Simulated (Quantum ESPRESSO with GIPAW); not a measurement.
# C3N4: reducing one 13C shielding tensor by hand

A GIPAW calculation (PBEsol, plane-wave PAW, Quantum ESPRESSO with GIPAW in a patched development version; no macroscopic shape term) gives this shielding tensor, in ppm and Cartesian axes, for one C site of C3N4 (atom 9; CN3; site symmetry mm2):

```
    -45.91       30.83        0.00
     30.83      -10.31        0.00
      0.00        0.00       79.92
```

The cell is the P-6m2 form of a database entry, atoms relaxed, static and at 0 K.

Shifts follow from reference lines fitted to measured solids with this functional and these files. 13C: δ = (162.2 − σ), zero at TMS, fitted to 5 measured values, from C, Li2CO3, MgCO3, Na2CO3 and SiC, with a scatter of 0.85 ppm r.m.s., on σ without the shape term. Kinds of site that fitted badly were split off after the misses were seen, so the scatter is that of the points kept.

**Task.** Find the isotropic shielding, the principal values, span and skew, and the reduced anisotropy and asymmetry, and turn them into shifts.

1. The isotropic value is a third of the trace: (-45.91 − 10.31 + 79.92) / 3 = 7.9 ppm.

2. Line positions depend to first order on the symmetric part alone, (σ + σᵀ)/2, which here differs from the tensor by rounding at most. Less the isotropic value it is

```
    -53.81       30.83        0.00
     30.83      -18.21        0.00
      0.00        0.00       72.02
```

3. For this traceless matrix D, let p = tr(D²)/6 = 1719 and q = det(D)/2 = 1058. With φ = arccos(q / p^(3/2)) / 3 = 29.72°, the eigenvalues are 2√p cos(φ + 120°·m): 72.0, -0.4 and -71.6. So σ11 = -63.7, σ22 = 7.5 and σ33 = 79.9 ppm.

4. Span Ω = σ33 − σ11 = 143.6 ppm. Skew κ = 3(σ_iso − σ22)/Ω = 0.01.

5. In the Haeberlen order, zz is the value farthest from σ_iso (79.9), yy the nearest (7.5). The reduced anisotropy is σ_zz − σ_iso = 72.0 ppm and η = (σ_yy − σ_xx)/(σ_zz − σ_iso) = 0.99.

6. On the shift scale δ = (162.2 − σ): δ_iso = 154.3 ppm, δ11 = 226.0, δ22 = 154.8, δ33 = 82.3 ppm. From the shielding alone, a static powder pattern of a rigid site has its edges at δ11 and δ33 and its peak at δ22. The line's scatter, 0.85 ppm, is the least error to expect on δ_iso.

Measured cost of this study's runs, whether or not they are used above (PBEsol, C3N4, 14 atoms, k-mesh 6×6×10, cutoff 55 Ry), all on 4 MPI ranks of Arm Neoverse V2, shared host:

| program | run | wall time |
| --- | --- | --- |
| Quantum ESPRESSO's pw.x | SCF | 91 s |
| Quantum ESPRESSO's gipaw.x | NMR shieldings | 18 min |

Each time is that of one step. Some steps read the files of earlier runs, which need not all be listed here.

[Banner, clock, file and message-heading lines were taken out of the pw.x and gipaw.x logs.]

[Logs are printed without paths, hosts, clocks, repeated set-up lines and the standing remarks that a program may print on its own settings, such as how far it seeks lower states.]

[Hosts, paths, dates, database ids (printed as entryN), source tags and the programs' standing remarks are cut or masked in the printed files.]

[This study's Quantum ESPRESSO runs used a patched development version (8.0dev).]
